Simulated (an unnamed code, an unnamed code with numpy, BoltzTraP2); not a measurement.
# Strain and the band edges of GaP, part 2 of 2

What does a small strain do to the gap and valleys of GaP? The cell was relaxed beforehand at this level; its volume lies 3.3 % under that of the starting entry.

unnamed code; DFT LDA, scalar-relativistic, plane waves, PAW.

So far. Step 5 (Strained cell: uniform, -0.5 %): The pressure is 1.42 GPa.

### Step 9. Strained cell: along z, -0.5 %

The opposite sign, so that central differences cancel the even orders.

The cell differs from the one that the last finished run ended in (c 6.296 → 6.234 Å).

input.yaml reads:

```yaml
crystal:
  lattice:
    - [3.7989951328, -2.855e-07, 0.0]
    - [-1.8994973192, 3.2900264366, 0.0]
    - [0.0, 0.0, 6.2337470197]
  atoms:
    - { symbol: Ga, position: [0.6666666667, 0.3333333333, 0.5001076865] }
    - { symbol: Ga, position: [0.3333333333, 0.6666666667, 0.0001076865] }
    - { symbol: P, position: [0.6666666667, 0.3333333333, 0.8738923135] }
    - { symbol: P, position: [0.3333333333, 0.6666666667, 0.3738923135] }
kpoints:
  mp_grid: { grid: [6, 6, 4] }
hamiltonian:
  xc: lda
scf:
  occupations: { method: gaussian, width: 0.01 }
  n_extra_bands: 8
output:
  forces: true
  stress: true
  eigenvalues: true
  eigenstates:
    kpoints:
      - [0.0, 0.0, 0.0]
      - [0.5, 0.5, 0.0]
      - [0.0, 0.5, 0.0]
      - [0.5, 0.0, 0.0]
      - [0.5, 0.5, -0.38138862]
      - [0.0, 0.5, -0.38138862]
      - [0.5, 0.0, -0.38138862]
      - [0.0, 0.0, 0.0]
  write_potential: true
  volumetric_format: npy
relax:
  adjacent_minimum: "off"
  f_tol: 0.002
  max_steps: 30
```

Launch:

```
> dft run input.yaml --threads 2 --pin off --max-ram 5120MiB --backend cpu --events-out ev --progress --plain --runs-dir out
```

Numbers of over 12 decimals in the logs are rounded to 6 here.

Output:

```text
[...]
Crystal: 4 atoms, lattice volume = 77.914 Å³
Basis set: ecut = 420 eV, 1521 PW (Γ)
Bands: 26, of which v1, the nominal top of the filled ones, is band 18 counted from 1 (17 counted from 0)
Symmetry: 12 space group operations
[...]
k-points: 21 of 144 (time reversal used)
[...]
--- Relaxed structure (4 steps of the walk, 4 accepted, 0 SCFs on fresh bases) ---
  F+E_penalty+E_count = -8867.48107292 eV   max|allowed force component| = 1.275e-4 eV/Å
  atoms:
    - { symbol: Ga, position: [0.666667, 0.333333, 0.499778] }
    - { symbol: Ga, position: [0.333333, 0.666667, -0.000222431] }
    - { symbol: P, position: [0.666667, 0.333333, 0.874222] }
    - { symbol: P, position: [0.333333, 0.666667, 0.374222] }
[key lines of the parts left out:]
SCF converged after 3 iterations
Free energy (F): -8867.481073 eV
Fermi energy:    8.058241 eV
P = ⅓ Tr σ = 0.4917 GPa (4.917 kbar)
```

The job ended after 7.8 s (2 threads of Arm Neoverse V2, shared host; peak memory 0.32 GiB; 15 s of CPU time).

From the run's Fermi level; bands 1 to 18 are filled. Levels at the listed points:

| k1 | k2 | k3 | band 16 (eV) | band 17 (eV) | band 18 (eV) | band 19 (eV) | band 20 (eV) | band 21 (eV) |
| --- | --- | --- | --- | --- | --- | --- | --- | --- |
| 0 | 0 | 0 | -0.7903 | -0.6234 | -0.6234 | 0.6234 | 1.34 | 2.878 |
| 0.5 | 0.5 | 0 | -3.551 | -3.279 | -1.9 | 0.6765 | 2.222 | 3.079 |
| 0 | 0.5 | 0 | -3.551 | -3.279 | -1.9 | 0.6765 | 2.222 | 3.079 |
| 0.5 | 0 | 0 | -3.551 | -3.279 | -1.9 | 0.6765 | 2.222 | 3.079 |
| 0.5 | 0.5 | -0.3814 | -3.138 | -2.563 | -2.557 | 0.7386 | 1.037 | 2.53 |
| 0 | 0.5 | -0.3814 | -3.138 | -2.563 | -2.557 | 0.7386 | 1.037 | 2.53 |
| 0.5 | 0 | -0.3814 | -3.138 | -2.563 | -2.557 | 0.7386 | 1.037 | 2.53 |
| 0 | 0 | 0 | -0.7903 | -0.6234 | -0.6234 | 0.6234 | 1.34 | 2.878 |

### Step 10. Deformation potentials

Levels of different cells share no zero. Differences between bands need none; single edges are taken against the potential at the nuclei and a deep semicore band.

This step: DFT LDA, scalar-relativistic, plane waves, PAW (unnamed code with numpy post-processing).

This step gave:

```yaml
modulus_for_uniform_scaling_voigt: 90.2 GPa
conduction_volume_potential: -5.149 eV, from the deepest semicore band
valence_volume_potential: -2.558 eV, from the deepest semicore band
longitudinal_constants: 171.4, 171.4, 200.2 GPa, along x, y and z of the run's Cartesian frame, ions relaxed
effective_acoustic_potentials: 9.14, 3.56 eV, electrons and holes, as the scattering model takes them: the volume part, with a shear part where a uniaxial potential or b and d were obtained; below cubic symmetry the r.m.s. over the strain directions that were run, each counted once
bulk_modulus: 90.1 GPa
volume_deformation_potential_of_the_gap: -2.591 eV, dE_gap/dlnV
pressure_coefficient_of_the_gap: 30.6 meV/GPa
```

Central differences at +-0.005; hydro per unit volume strain; mean over a degenerate set; potential at the nuclei: smooth potential under a Gaussian of 0.2 Å, mean over atoms; neither reference gives absolute potentials. Deformation, by row:

| strain | band | point | kx (Å⁻¹) | ky (Å⁻¹) | kz (Å⁻¹) | dE/d(strain), from the electrostatic potential at the nuclei (eV) | the same from the deepest semicore band (eV) | lowest branch less the mean (eV) | highest branch less the mean (eV) |
| --- | --- | --- | --- | --- | --- | --- | --- | --- | --- |
| hydro | conduction | Γ | 0 | 0 | 0 | -4.284 | -5.149 | - | - |
| hydro | conduction | M | -0.827 | 0.477 | 0 | -0.278 | -1.143 | - | - |
| hydro | conduction | (0,-0.5,0.38) | -0.827 | 0.477 | -0.382 | -2.046 | -2.911 | - | - |
| hydro | valence | Γ | 0 | 0 | 0 | -1.693 | -2.558 | 0 | 0 |
| xx | conduction | Γ | 0 | 0 | 0 | -10.24 | -11.07 | - | - |
| xx | conduction | M | -0.827 | 0.477 | 0 | 1.08 | 0.251 | - | - |
| xx | conduction | M | 0 | -0.955 | 0 | -11.7 | -12.53 | - | - |
| xx | conduction | (0,-0.5,0.38) | -0.827 | 0.477 | -0.382 | 1.352 | 0.522 | - | - |
| xx | conduction | (0,-0.5,0.38) | 0 | -0.955 | -0.382 | -3.774 | -4.604 | - | - |
| xx | valence | Γ | 0 | 0 | 0 | -2.887 | -3.716 | -3.391 | 3.391 |
| zz | conduction | Γ | 0 | 0 | 0 | 7.638 | 6.683 | - | - |
| zz | conduction | M | -0.827 | 0.477 | 0 | 5.523 | 4.567 | - | - |
| zz | conduction | (0,-0.5,0.38) | -0.827 | 0.477 | -0.382 | -5.388 | -6.343 | - | - |
| zz | valence | Γ | 0 | 0 | 0 | 0.695 | -0.26 | 0 | 0 |

One per cent more volume, by uniform scaling, moves the gap of 1.29 eV by -26 meV.

### Step 11. What came out

```json
{
 "modulus for uniform scaling (Voigt)": "90.2 GPa",
 "conduction volume potential": "-5.149 eV, from the deepest semicore band",
 "valence volume potential": "-2.558 eV, from the deepest semicore band",
 "longitudinal constants": "171.4, 171.4, 200.2 GPa, along x, y and z of the run's Cartesian frame, ions relaxed",
 "effective acoustic potentials": "9.14, 3.56 eV, electrons and holes, as the scattering model takes them: the volume part, with a shear part where a uniaxial potential or b and d were obtained; below cubic symmetry the r.m.s. over the strain directions that were run, each counted once",
 "bulk modulus": "90.1 GPa",
 "volume deformation potential of the gap": "-2.591 eV, dE_gap/dlnV",
 "pressure coefficient of the gap": "30.6 meV/GPa"
}
```

**Reading.** The gap changes by -2.59 eV per unit of uniform volume strain, and by 31 meV per GPa of hydrostatic pressure. Uniform shrinking of the cell opens the gap. Differences between bands need no reference. Shifts of a single edge depend on the reference, and neither one used here is absolute. The order of the valleys is fragile: by their volume potentials in LDA the M valley drops below the Γ valley at a volume change of about -1.1 %. Spin–orbit coupling is left out, which can shift and split bands of the heavier elements. Below cubic symmetry pressure strains the axes unequally, so the pressure coefficient is built from the potentials along the axes and differs from −a/B.

[Launcher and loader lines and one remark on files are left out of these logs.]

[Logs are printed without paths, hosts, clocks, repeated set-up lines and the standing remarks that a program may print on its own settings, such as how far it seeks lower states.]

[Hosts, paths, dates, database ids (printed as entryN), source tags and the programs' standing remarks are cut or masked in the printed files.]
